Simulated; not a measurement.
# Ga_Sr (0) in a 54-atom cell of SrO (Fm-3m)

How does the lattice of SrO (Fm-3m) respond to Ga_Sr at charge 0, and which states lie at the filling edge? The model is a cell of 54 host atoms with 1 Sr taken out and 1 Ga put in.

Main program and level: unnamed code; plane-wave PAW DFT, r2SCAN; relaxation and single points of a defect supercell.

## (1) The structure

The cell holds 54 atoms: 26 Sr, 27 O and 1 Ga. Cell: a = 10.947 Å, b = 10.947 Å, c = 10.947 Å, α = 60.0°, β = 60.0°, γ = 60.0°. It derives from SrO (space group Fm-3m). Nearest the centre at fractional (0.500, 0.500, 0.500): Ga27 at 0.00 Å, O30 at 2.58 Å, O36 at 2.58 Å, O52 at 2.58 Å, O48 at 2.58 Å, O46 at 2.58 Å, O34 at 2.58 Å, Sr11 at 3.65 Å.

Screening for the image-charge correction: ε∞ = 3.86, ε0 = 21.43, computed on the host (DFPT, PBEsol, on the r2SCAN cell), and a cell off the functional's own equilibrium shifts the ionic part.

The cell's shortest repeat is 10.9 Å.

The run is spin-polarised, with the moment locked to 1 μB.

## (2) Geometry, r2SCAN

Each atom starts 0.05 Å or so off its site in a random direction: a symmetric start keeps its symmetry, and would miss off-centre moves and Jahn–Teller distortions. Forces are taken at one point at (¼, ¼, ¼). The electron count is odd, so at least one spin is unpaired; this run locks the moment at 1 μB.

Input file q0_M1.relax/input.yaml:

```yaml
crystal:
  lattice:
    - [0.0, 7.74040792, 7.74040792]
    - [7.74040792, 0.0, 7.74040792]
    - [7.74040792, 7.74040792, 0.0]
  atoms:
    - { symbol: Sr, position: [0.16666667, 0.16666667, 0.16666667] }
    - { symbol: O, position: [0.0, 0.0, 0.0] }
    - { symbol: Sr, position: [0.16666667, 0.16666667, 0.5] }
    - { symbol: O, position: [0.0, 0.0, 0.33333333] }
    - { symbol: Sr, position: [0.16666667, 0.16666667, 0.83333333] }
    - { symbol: O, position: [0.0, 0.0, 0.66666667] }
    - { symbol: Sr, position: [0.16666667, 0.5, 0.16666667] }
    - { symbol: O, position: [0.0, 0.33333333, 0.0] }
    - { symbol: Sr, position: [0.16666667, 0.5, 0.5] }
    - { symbol: O, position: [0.0, 0.33333333, 0.33333333] }
    - { symbol: Sr, position: [0.16666667, 0.5, 0.83333333] }
    - { symbol: O, position: [0.0, 0.33333333, 0.66666667] }
    - { symbol: Sr, position: [0.16666667, 0.83333333, 0.16666667] }
    - { symbol: O, position: [0.0, 0.66666667, 0.0] }
    - { symbol: Sr, position: [0.16666667, 0.83333333, 0.5] }
    - { symbol: O, position: [0.0, 0.66666667, 0.33333333] }
    - { symbol: Sr, position: [0.16666667, 0.83333333, 0.83333333] }
    - { symbol: O, position: [0.0, 0.66666667, 0.66666667] }
    - { symbol: Sr, position: [0.5, 0.16666667, 0.16666667] }
    - { symbol: O, position: [0.33333333, 0.0, 0.0] }
    - { symbol: Sr, position: [0.5, 0.16666667, 0.5] }
    - { symbol: O, position: [0.33333333, 0.0, 0.33333333] }
    - { symbol: Sr, position: [0.5, 0.16666667, 0.83333333] }
    - { symbol: O, position: [0.33333333, 0.0, 0.66666667] }
    - { symbol: Sr, position: [0.5, 0.5, 0.16666667] }
    - { symbol: O, position: [0.33333333, 0.33333333, 0.0] }
    - { symbol: Ga, position: [0.5, 0.5, 0.5] }
    - { symbol: O, position: [0.33333333, 0.33333333, 0.33333333] }
    - { symbol: Sr, position: [0.5, 0.5, 0.83333333] }
    - { symbol: O, position: [0.33333333, 0.33333333, 0.66666667] }
    - { symbol: Sr, position: [0.5, 0.83333333, 0.16666667] }
    - { symbol: O, position: [0.33333333, 0.66666667, 0.0] }
    - { symbol: Sr, position: [0.5, 0.83333333, 0.5] }
    - { symbol: O, position: [0.33333333, 0.66666667, 0.33333333] }
    - { symbol: Sr, position: [0.5, 0.83333333, 0.83333333] }
    - { symbol: O, position: [0.33333333, 0.66666667, 0.66666667] }
    - { symbol: Sr, position: [0.83333333, 0.16666667, 0.16666667] }
    - { symbol: O, position: [0.66666667, 0.0, 0.0] }
    - { symbol: Sr, position: [0.83333333, 0.16666667, 0.5] }
    - { symbol: O, position: [0.66666667, 0.0, 0.33333333] }
    - { symbol: Sr, position: [0.83333333, 0.16666667, 0.83333333] }
    - { symbol: O, position: [0.66666667, 0.0, 0.66666667] }
    - { symbol: Sr, position: [0.83333333, 0.5, 0.16666667] }
    - { symbol: O, position: [0.66666667, 0.33333333, 0.0] }
    - { symbol: Sr, position: [0.83333333, 0.5, 0.5] }
    - { symbol: O, position: [0.66666667, 0.33333333, 0.33333333] }
    - { symbol: Sr, position: [0.83333333, 0.5, 0.83333333] }
    - { symbol: O, position: [0.66666667, 0.33333333, 0.66666667] }
    - { symbol: Sr, position: [0.83333333, 0.83333333, 0.16666667] }
    - { symbol: O, position: [0.66666667, 0.66666667, 0.0] }
    - { symbol: Sr, position: [0.83333333, 0.83333333, 0.5] }
    - { symbol: O, position: [0.66666667, 0.66666667, 0.33333333] }
    - { symbol: Sr, position: [0.83333333, 0.83333333, 0.83333333] }
    - { symbol: O, position: [0.66666667, 0.66666667, 0.66666667] }
  host:
    repeats: [3, 3, 3]
    atoms:
      - { symbol: Sr, position: [0.5, 0.5, 0.5] }
      - { symbol: O, position: [0.0, 0.0, 0.0] }
basis:
  ecutwfc: 500
  xc_grid: 2
hamiltonian:
  xc: r2scan
  pseudopotentials: { kind: paw, paw: { folder: soft_1 } }
kpoints:
  mp_grid: { grid: [1, 1, 1], shift: [0.25, 0.25, 0.25] }
magnetization:
  spin_polarized: true
  initial_magnetization: 1
  spin_locking: { lock_magnetization: hard }
scf:
  occupations: { method: fixed }
  max_iter: 80
output:
  forces: true
  charged_corrections:
    epsilon: 3.86
    static_epsilon: 21.43
    defect_position: [0.5, 0.5, 0.5]
relax:
  f_tol: 0.02
  max_steps: 80
  random_displacement: { amplitude: 0.05, seed: 9965 }
checkpoint:
  write: "../q0_M1.relax.run"
  compress: false
  write_wavefunctions: true
  write_every: 100000
```

On the command line:

```bash
$ dft run input.yaml --threads 4 --pin off --max-ram 15073MiB --backend cpu --events-out ev --progress --plain --runs-dir out
```

Numbers of over 12 decimals in the logs are rounded to 6 here.

Log:

```text
[... repeated set-up lines and file paths are left out, and long positions are rounded to six places ...]
Warning: This run holds its total moment fixed (magnetization.spin_locking.lock_magnetization: hard) and mixes its density by anderson or broyden (scf.mixing.algorithm, typed or taken by auto). [...]
Engine: dft, aarch64-unknown-linux-gnu
Pseudopotentials: kind: paw
Pseudopotential: Sr, paw, valence charge 10, recommended cutoff 500 eV (meta_gga), soft_1/Sr.paw
Pseudopotential: O, paw, valence charge 6, recommended cutoff 500 eV (meta_gga), soft_1/O.paw
Pseudopotential: Ga, paw, valence charge 13, recommended cutoff 500 eV (meta_gga), soft_1/Ga.paw
Functional definition: r2SCAN
  parameter k0 = 0.174
  parameter k1 = 0.065
  parameter a1 = 4.9479
  exchange = r2scan_x(k0 = k0, k1 = k1, a1 = a1)
  correlation = r2scan_c
Crystal: 54 atoms, lattice volume = 927.516 Å³
Basis set: ecut = 500 eV, 23505 PW (Γ), exchange–correlation on 160×160×160 points (8 copies of the dense FFT grid, shifted against one another)
Bands: 272, of which v1, the nominal top of the filled ones, is band 218 counted from 1 (217 counted from 0)
Symmetry: 1 space group operations
k-points: 1
Non-local potential: Sr, projectors of the file, l = 0: 3, l = 1: 2, l = 2: 2
Non-local potential: O, projectors of the file, l = 0: 2, l = 1: 2, l = 2: 1
Non-local potential: Ga, projectors of the file, l = 0: 2, l = 1: 2, l = 2: 3, l = 3: 1
PAW form: soft (Blöchl's): semilocal exchange-correlation on the pseudo side does not see the compensation charge
PAW frozen core: Sr, regenerated for the run's functional (the file was generated under x = pbe(κ = 0.804, μ = 0.219515), c = pbe(β = 0.066725))
PAW frozen core: O, regenerated for the run's functional (the file was generated under x = pbe(κ = 0.804, μ = 0.219515), c = pbe(β = 0.066725))
PAW frozen core: Ga, regenerated for the run's functional (the file was generated under x = pbe(κ = 0.804, μ = 0.219515), c = pbe(β = 0.066725))
PAW one-centre angular grid: Sr, 302 points (default); XC on 160 Gauss nodes
PAW one-centre angular grid: O, 302 points (default); XC on 160 Gauss nodes
PAW one-centre angular grid: Ga, 590 points (default); XC on 160 Gauss nodes
Initial density: superposition of atomic densities (chi_scale 0.1, normalization cell, long waves kept (reshape's long-wave potential 0.17 eV rms))
Starting moments: Σ|m| = 1 μB on 54 of 54 sites
Initial wavefunctions: pseudopotential atomic-orbital guess
Functional: x = r2scan, c = r2scan; τ floored in thin density (d = 2e-4 eV/Å³)
SCF iter   1: F=—  HF=-111663.200203 eV  |F-HF|=—  |Δ(HF+E_count)|=         —  Δρ=3.85e-2 (↑3.71e-2 ↓3.85e-2)  dr2=4.99e1  dr2_τ=4.86e-1  dr2_m=6.28e-2  M=1.000 μB ∫|m|=1.075 μB  β_m=1.20  ethr=3.10e-3  ⟨swp⟩=14.0  Hψ=3162  notcnv=0  defer=108
preconditioner: auto → Resta (q_TF=auto, 2.405 Å⁻¹)  ε∞=3.2  [insulator: Δε(μ)=0.228 eV  Ē_g=15.988 eV  n_scr=228 (ndim 8)  ℏωp=23.9 eV  f_vac=0.000  ε∞_Penn≈3.2]
spin=Collinear: Resta preconditioning applied to the charge; magnetization (m = ρ↑ − ρ↓) channel mixes plain (no charge-response kernel on spin).
SCF iter   2: F=—  HF=-111659.259567 eV  |F-HF|=—  |Δ(HF+E_count)|=    3.94e0  Δρ=1.65e-2 (↑1.62e-2 ↓1.65e-2)  dr2=1.19e1  dr2_τ=1.79e-1  dr2_m=1.05e-2  M=1.000 μB ∫|m|=1.233 μB  β_m=1.20  ethr=3.10e-3  ⟨swp⟩=4.5  Hψ=1132  notcnv=0  defer=102  κ⁻¹=1.0e0(r=1)
SCF iter   3: F=—  HF=-111659.160457 eV  |F-HF|=—  |Δ(HF+E_count)|=   9.91e-2  Δρ=1.03e-2 (↑1.03e-2 ↓1.02e-2)  dr2=5.18e0  dr2_τ=3.67e-2  dr2_m=1.19e-3  M=1.000 μB ∫|m|=1.272 μB  β_m=1.20  ethr=2.73e-3  ⟨swp⟩=2.5  Hψ=591  notcnv=0  defer=102  κ⁻¹=4.4e-2(r=2)
SCF iter   4: F=—  HF=-111660.159937 eV  |F-HF|=—  |Δ(HF+E_count)|=   9.99e-1  Δρ=3.70e-3 (↑3.65e-3 ↓3.70e-3)  dr2=5.59e-1  dr2_τ=4.98e-3  dr2_m=6.26e-4  M=1.000 μB ∫|m|=1.268 μB  β_m=1.20  ethr=1.19e-3  ⟨swp⟩=5.0  Hψ=973  notcnv=0  defer=103  κ⁻¹=8.7e-3(r=3)
SCF iter   5: F=—  HF=-111660.251444 eV  |F-HF|=—  |Δ(HF+E_count)|=   9.15e-2  Δρ=2.20e-3 (↑2.20e-3 ↓2.12e-3)  dr2=1.48e-1  dr2_τ=1.86e-3  dr2_m=1.61e-4  M=1.000 μB ∫|m|=1.263 μB  β_m=1.20  ethr=1.28e-4  ⟨swp⟩=4.5  Hψ=868  notcnv=0  defer=105  κ⁻¹=1.2e-3(r=4)
SCF iter   6: F=—  HF=-111660.282739 eV  |F-HF|=—  |Δ(HF+E_count)|=   3.13e-2  Δρ=7.88e-4 (↑7.85e-4 ↓7.88e-4)  dr2=1.64e-2  dr2_τ=3.44e-4  dr2_m=1.00e-4  M=1.000 μB ∫|m|=1.270 μB  β_m=1.20  ethr=3.40e-5  ⟨swp⟩=5.5  Hψ=625  notcnv=0  defer=106  κ⁻¹=3.0e-4(r=5)
SCF iter   7: F=—  HF=-111660.289184 eV  |F-HF|=—  |Δ(HF+E_count)|=   6.45e-3  Δρ=2.75e-4 (↑2.70e-4 ↓2.75e-4)  dr2=1.63e-3  dr2_τ=4.11e-5  dr2_m=1.35e-5  M=1.000 μB ∫|m|=1.274 μB  β_m=1.20  ethr=3.78e-6  ⟨swp⟩=4.0  Hψ=622  notcnv=0  defer=105  κ⁻¹=5.8e-5(r=6)
SCF iter   8: F=—  HF=-111660.291716 eV  |F-HF|=—  |Δ(HF+E_count)|=   2.53e-3  Δρ=1.76e-4 (↑1.76e-4 ↓1.76e-4)  dr2=6.62e-4  dr2_τ=1.49e-5  dr2_m=3.53e-6  M=1.000 μB ∫|m|=1.273 μB  β_m=1.20  ethr=3.76e-7  ⟨swp⟩=2.5  Hψ=831  notcnv=0  defer=105  κ⁻¹=7.4e-6(r=7)
SCF iter   9: F=—  HF=-111660.292110 eV  |F-HF|=—  |Δ(HF+E_count)|=   3.94e-4  Δρ=4.81e-5 (↑4.81e-5 ↓4.33e-5)  dr2=3.11e-5  dr2_τ=2.95e-6  dr2_m=2.95e-6  M=1.000 μB ∫|m|=1.272 μB  β_m=1.20  ethr=1.52e-7  ⟨swp⟩=2.0  Hψ=799  notcnv=0  defer=105  κ⁻¹=1.4e-6(r=8)
SCF iter  10: F=—  HF=-111660.292131 eV  |F-HF|=—  |Δ(HF+E_count)|=   2.10e-5  Δρ=3.03e-5 (↑2.89e-5 ↓3.03e-5)  dr2=1.52e-5  dr2_τ=4.53e-7  dr2_m=3.44e-8  M=1.000 μB ∫|m|=1.272 μB  β_m=1.20  ethr=2.30e-9  ⟨swp⟩=4.5  Hψ=1694  notcnv=0  κ⁻¹=1.4e-6(r=8)
SCF iter  11: F=-111660.292143 eV  HF=-111660.292139 eV  |F-HF|=3.21e-6  |Δ(HF+E_count)|=   8.56e-6  Δρ=1.58e-5 (↑1.58e-5 ↓1.46e-5)  dr2=3.80e-6  dr2_τ=1.30e-7  dr2_m=2.57e-8  M=1.000 μB ∫|m|=1.272 μB  ethr=2.30e-9  ⟨swp⟩=3.0  Hψ=1422  notcnv=0
SCF 1 converged in 11 iterations: F = -111660.292143 eV  dr2 = 3.80e-6
  greatest PAW one-centre occupation: 0.995 electrons in one spin orbital (limit 2), on the Ga atom at site 26 (counted from 0), in its partial waves of l = 2
relax step   1: F+E_penalty+E_count = -111660.29214255 eV  Δ(F+E_penalty+E_count) = +0.000e0 eV  max|allowed force component| = 7.112e-1 eV/Å  Δτ_max = 0.0000 Å  (11 SCF iters, dr2 threshold 1.00e-5 eV, accepted)
[... the SCF cycles and remarks between the steps are left out from here to the last step ...]
relax step   2: F+E_penalty+E_count = -111659.52396792 eV  Δ(F+E_penalty+E_count) = +7.682e-1 eV  max|allowed force component| = 1.462e0 eV/Å  Δτ_max = 0.1949 Å  (9 SCF iters, dr2 threshold 3.16e-5 eV, rejected (line search))
[...]
relax step   9: F+E_penalty+E_count = -111661.65001702 eV  Δ(F+E_penalty+E_count) = -1.347e-1 eV  max|allowed force component| = 5.485e-2 eV/Å  Δτ_max = 0.0957 Å  (12 SCF iters, accepted)
SCF iter   1: F=—  HF=-111661.648436 eV  |F-HF|=—  |Δ(HF+E_count)|=         —  Δρ=2.98e-4 (↑2.44e-4 ↓2.98e-4)  dr2=1.26e-3  dr2_τ=5.09e-3  dr2_m=4.51e-5  M=1.000 μB ∫|m|=1.199 μB  β_m=1.20  ethr=4.83e-6  ⟨swp⟩=6.0  Hψ=1147  notcnv=0  defer=104
SCF iter   2: F=—  HF=-111661.649578 eV  |F-HF|=—  |Δ(HF+E_count)|=   1.14e-3  Δρ=1.67e-4 (↑1.67e-4 ↓1.62e-4)  dr2=4.85e-4  dr2_τ=1.16e-5  dr2_m=9.46e-7  M=1.000 μB ∫|m|=1.199 μB  β_m=1.20  ethr=2.89e-7  ⟨swp⟩=2.0  Hψ=981  notcnv=0  defer=104  κ⁻¹=1.0e0(r=1)
SCF iter   3: F=—  HF=-111661.649530 eV  |F-HF|=—  |Δ(HF+E_count)|=   4.83e-5  Δρ=1.00e-4 (↑9.65e-5 ↓1.00e-4)  dr2=1.82e-4  dr2_τ=4.12e-6  dr2_m=3.17e-7  M=1.000 μB ∫|m|=1.199 μB  β_m=1.20  ethr=1.12e-7  ⟨swp⟩=2.0  Hψ=609  notcnv=0  defer=102  κ⁻¹=1.5e-2(r=2)
SCF iter   4: F=—  HF=-111661.649587 eV  |F-HF|=—  |Δ(HF+E_count)|=   5.75e-5  Δρ=2.30e-5 (↑2.29e-5 ↓2.30e-5)  dr2=1.59e-5  dr2_τ=3.16e-7  dr2_m=2.35e-7  M=1.000 μB ∫|m|=1.199 μB  β_m=1.20  ethr=4.18e-8  ⟨swp⟩=2.0  Hψ=829  notcnv=0  defer=101  κ⁻¹=1.5e-3(r=3)
SCF iter   5: F=—  HF=-111661.651297 eV  |F-HF|=—  |Δ(HF+E_count)|=   1.71e-3  Δρ=1.44e-5 (↑1.44e-5 ↓1.39e-5)  dr2=7.21e-6  dr2_τ=7.56e-8  dr2_m=2.37e-8  M=1.000 μB ∫|m|=1.199 μB  β_m=1.20  ethr=3.65e-9  ⟨swp⟩=2.0  Hψ=608  notcnv=0  defer=98  κ⁻¹=4.0e-4(r=4)
SCF iter   6: F=—  HF=-111661.651299 eV  |F-HF|=—  |Δ(HF+E_count)|=   1.70e-6  Δρ=6.23e-6 (↑5.08e-6 ↓6.23e-6)  dr2=1.04e-6  dr2_τ=1.38e-8  dr2_m=2.38e-8  M=1.000 μB ∫|m|=1.199 μB  β_m=1.20  ethr=1.66e-9  ⟨swp⟩=2.0  Hψ=827  notcnv=0  defer=98  κ⁻¹=1.1e-4(r=5)
SCF iter   7: F=—  HF=-111661.651299 eV  |F-HF|=—  |Δ(HF+E_count)|=   3.21e-7  Δρ=2.91e-6 (↑2.91e-6 ↓2.70e-6)  dr2=1.26e-7  dr2_τ=3.14e-9  dr2_m=9.55e-10  M=1.000 μB ∫|m|=1.199 μB  β_m=1.20  ethr=2.38e-10  ⟨swp⟩=2.0  Hψ=829  notcnv=0  defer=98  κ⁻¹=1.7e-5(r=6)
SCF iter   8: F=-111661.651300 eV  HF=-111661.651299 eV  |F-HF|=2.27e-8  |Δ(HF+E_count)|=   7.71e-8  Δρ=1.61e-6 (↑1.56e-6 ↓1.61e-6)  dr2=3.57e-8  dr2_τ=1.08e-9  dr2_m=1.12e-10  M=1.000 μB ∫|m|=1.199 μB  ethr=2.30e-11  ⟨swp⟩=4.0  Hψ=1425  notcnv=0
SCF 10 converged in 8 iterations: F = -111661.651300 eV  dr2 = 3.57e-8
relax step  10: F+E_penalty+E_count = -111661.65129950 eV  Δ(F+E_penalty+E_count) = -1.282e-3 eV  max|allowed force component| = 6.059e-3 eV/Å  Δτ_max = 0.0088 Å  (8 SCF iters, accepted)
NSCF: frozen V_eff on 1 k-points
the band table was solved once a step of the walk had ended and its energy, with any forces and stress, was formed, with the checks that follow a solve (2832 applications of the Hamiltonian). They found nothing against the state; [...]
iter 1 solved again at ethr=8.25e-12 eV; its pass at ethr=3.10e-3 eV (dr2=3.59e-8 eV) is discarded
SCF iter   1: F=—  HF=-111661.651299 eV  |F-HF|=—  |Δ(HF+E_count)|=         —  Δρ=1.61e-6 (↑1.56e-6 ↓1.61e-6)  dr2=3.57e-8  dr2_τ=1.08e-9  dr2_m=1.12e-10  M=1.000 μB ∫|m|=1.199 μB  β_m=1.20  ethr=8.25e-12  ⟨swp⟩=1.0  Hψ=1510  notcnv=0
SCF iter   2: F=-111661.651300 eV  HF=-111661.651299 eV  |F-HF|=1.47e-8  |Δ(HF+E_count)|=   1.15e-8  Δρ=1.14e-6 (↑1.14e-6 ↓1.14e-6)  dr2=1.92e-8  dr2_τ=5.08e-10  dr2_m=6.44e-12  M=1.000 μB ∫|m|=1.199 μB  ethr=8.22e-12  ⟨swp⟩=3.0  Hψ=1081  notcnv=0
SCF 11 converged in 2 iterations: F = -111661.651300 eV  dr2 = 1.92e-8
NSCF: frozen V_eff on 1 k-points
the band table was solved once a step of the walk had ended and its energy, with any forces and stress, was formed, with the checks that follow a solve (1914 applications of the Hamiltonian). They found nothing against the state; [...]
SCF converged after 2 iterations
Stability not checked: this state was not tested for a lower state beside it, because the mixer in use, unlike msr1, does not test its closes by its own steps (another_mixer; see scf.mixing.algorithm and scf.lower_state_search)
Magnetization: 1.0000 μB (218.0000 up, 217.0000 down)
Absolute magnetization: 1.1532 μB (∫|ρ↑−ρ↓|, with the PAW one-centre terms)
Spin contamination: 0.0048 ħ² per cell (⟨S²⟩ above its minimum at these occupations)
Per-site moments (μB) at R_I (Å): [(3.865222023955417e-5, 1.058741), (0.00566309, 1.033691), (1.9319112131261293e-5, 1.063848), [... 51 left out ...]
Free energy (F): -111661.651300 eV
Harris-Foulkes:  -111661.651299 eV  (|F-HF|=1.47e-8)
Internal energy: -111661.651300 eV  (E = F + TS)
E sigma→0 (E₀):  -111661.651300 eV
Fermi energy:    9.384954 (↑ 9.384954, ↓ 7.365683) eV
--- Per-component energies (eV) ---
  E_band       = -1952.410939
  E_kinetic    = 10822.474110
  E_local      = -25277.490328  (includes V_loc(G=0)·N_el)
  E_nonlocal   = 7351.543985
  E_hartree    = 7407.632742
  E_xc         = -6316.858861
  E_vxc        = -7329.259602  (∫ρ·V_xc dr)
  E_paw        = -76954.983824  (= ΣΔE_a)
  E_vpaw       = -2756.173730  (= ΣTr[D̂ρ^β])
  E_aug_tail   = 0.007265  (compensation charges beyond the density's cutoff)
  E_vtau       = 421.219406  (kinetic-family band-sum trace: ∫τ·v_τ [+ j·A + Jᵃ·Aᵃ] dr)
  E_ewald      = -28688.663971
  E_core_change = -5.312417  (= ΣΔE_core)
  E_smearing   = -0.000000  (= −TS)
  E_closure    = -0.000000  (closes the sum)
  Σ components = -111661.651300   (vs F -111661.651300, Δ=0.00e0)
--- Forces (eV/Å), atoms counted from 1 ---
  atom   1  Sr    -0.00056051    -0.00071329    -0.00036102
  atom   2  O      0.00034211     0.00085985    -0.00047769
  [... 6 atoms left out ...]
  atom   9  Sr     0.00073018    -0.00139604    -0.00123445
  [... 1 atom left out ...]
  atom  11  Sr    -0.00000927     0.00042647    -0.00123135
  [... 3 atoms left out ...]
  atom  15  Sr    -0.00018913    -0.00024867     0.00100852
  [... 11 atoms left out ...]
  atom  27  Ga     0.00513286     0.00521143     0.00609299
  [... 2 atoms left out ...]
  atom  30  O     -0.00043517    -0.00092713     0.00195437
  [... 3 atoms left out ...]
  atom  34  O     -0.00067230     0.00246059    -0.00045915
  [... 1 atom left out ...]
  atom  36  O     -0.00204789    -0.00151997    -0.00280995
  [... 9 atoms left out ...]
  atom  46  O      0.00217246    -0.00057889    -0.00028335
  [... 1 atom left out ...]
  atom  48  O     -0.00171779    -0.00111606    -0.00265646
  [... 3 atoms left out ...]
  atom  52  O     -0.00351747    -0.00317774    -0.00377959
  [... 2 atoms left out ...]
  max |Σ_I F_I| component: 3.65e-3 eV/Å
--- Band table (eV) ---
  k-point 0 ↑: bands = ["-26.1518", "-26.1118", "-26.1111", "-26.0021", [... 264 left out ...] "15.3922", "15.5221", "15.5222", "15.6992"]
  k-point 0 ↓: bands = ["-26.1488", "-26.1087", "-26.1081", "-26.0025", [... 264 left out ...] "15.4099", "15.5289", "15.5290", "15.7349"]
--- Relaxed structure (10 steps of the walk, 8 accepted, 0 SCFs on fresh bases) ---
  F+E_penalty+E_count = -111661.65129950 eV   max|allowed force component| = 6.059e-3 eV/Å
  atoms:
    - { symbol: Sr, position: [0.166666, 0.166373, 0.166330] }
    - { symbol: O, position: [-0.005405, -0.005696, -0.005731] }
    [... 6 atoms left out ...]
    - { symbol: Sr, position: [0.177304, 0.500296, 0.500245] }
    [... 1 atom left out ...]
    - { symbol: Sr, position: [0.172065, 0.493638, 0.830026] }
    [... 3 atoms left out ...]
    - { symbol: Sr, position: [0.172032, 0.830089, 0.493578] }
    [... 11 atoms left out ...]
    - { symbol: Ga, position: [0.522729, 0.522476, 0.522359] }
    [... 2 atoms left out ...]
    - { symbol: O, position: [0.317128, 0.316830, 0.683624] }
    [... 3 atoms left out ...]
    - { symbol: O, position: [0.317087, 0.683694, 0.316767] }
    [... 1 atom left out ...]
    - { symbol: O, position: [0.362031, 0.649207, 0.649117] }
    [... 9 atoms left out ...]
    - { symbol: O, position: [0.683968, 0.316807, 0.316777] }
    [... 1 atom left out ...]
    - { symbol: O, position: [0.649449, 0.361777, 0.649091] }
    [... 3 atoms left out ...]
    - { symbol: O, position: [0.649514, 0.649247, 0.361682] }
    [... 2 atoms left out ...]
```

Elapsed: 8.4 min, on 4 threads of Arm Neoverse V1, shared host; peak memory 3.9 GiB.

The steps of the relaxation:

```tsv
step	energy less that of the first step (eV)	largest force component (eV/Å)
1	0.0000	0.7112
2	0.7682	1.4619
3	-0.5398	0.2476
4	-0.6678	0.3735
5	-0.8052	0.5228
6	-0.9569	0.4808
7	-1.2232	0.4704
8	-1.2155	1.3594
9	-1.3579	0.0548
10	-1.3592	0.0061
```

Relaxation steps 2, 8 were tried and not accepted.

The atoms that moved most (Å, from the sites as typed, ahead of the random displacement):

```tsv
atom	dx	dy	dz	length
Ga27	0.349	0.349	0.349	0.604
O48	0.086	-0.270	0.086	0.296
O36	-0.269	0.086	0.086	0.295
O52	0.086	0.086	-0.268	0.295
O34	0.005	-0.254	0.005	0.254
O46	-0.254	0.005	0.005	0.254
O30	0.005	0.005	-0.254	0.254
O2	-0.087	-0.087	-0.087	0.150
```

The largest force component ends at 0.0061 eV/Å, within the tolerance of 0.02 eV/Å. The energy fell by 1.36 eV, counted from the randomly displaced start.

Neighbours of Ga27 at the end:

```tsv
atom	distance (Å)
O48	1.997
O36	1.997
O52	1.997
O34	3.220
O30	3.220
O46	3.220
Sr33	3.263
Sr45	3.263
Sr29	3.264
```

(Part 1 of 2 ends here.)

[Logs are printed without paths, hosts, clocks, repeated set-up lines and the standing remarks that a program may print on its own settings, such as how far it seeks lower states.]

[Hosts, paths, dates, database ids (printed as entryN), source tags and the programs' standing remarks are cut or masked in the printed files.]

[A defect's name tells the site on which it was built; relaxed atoms can leave that site.]

[For some hosts the program warned that the k-mesh of the response run may be too coarse for force constants and the static dielectric constant; such warnings are not shown here.]
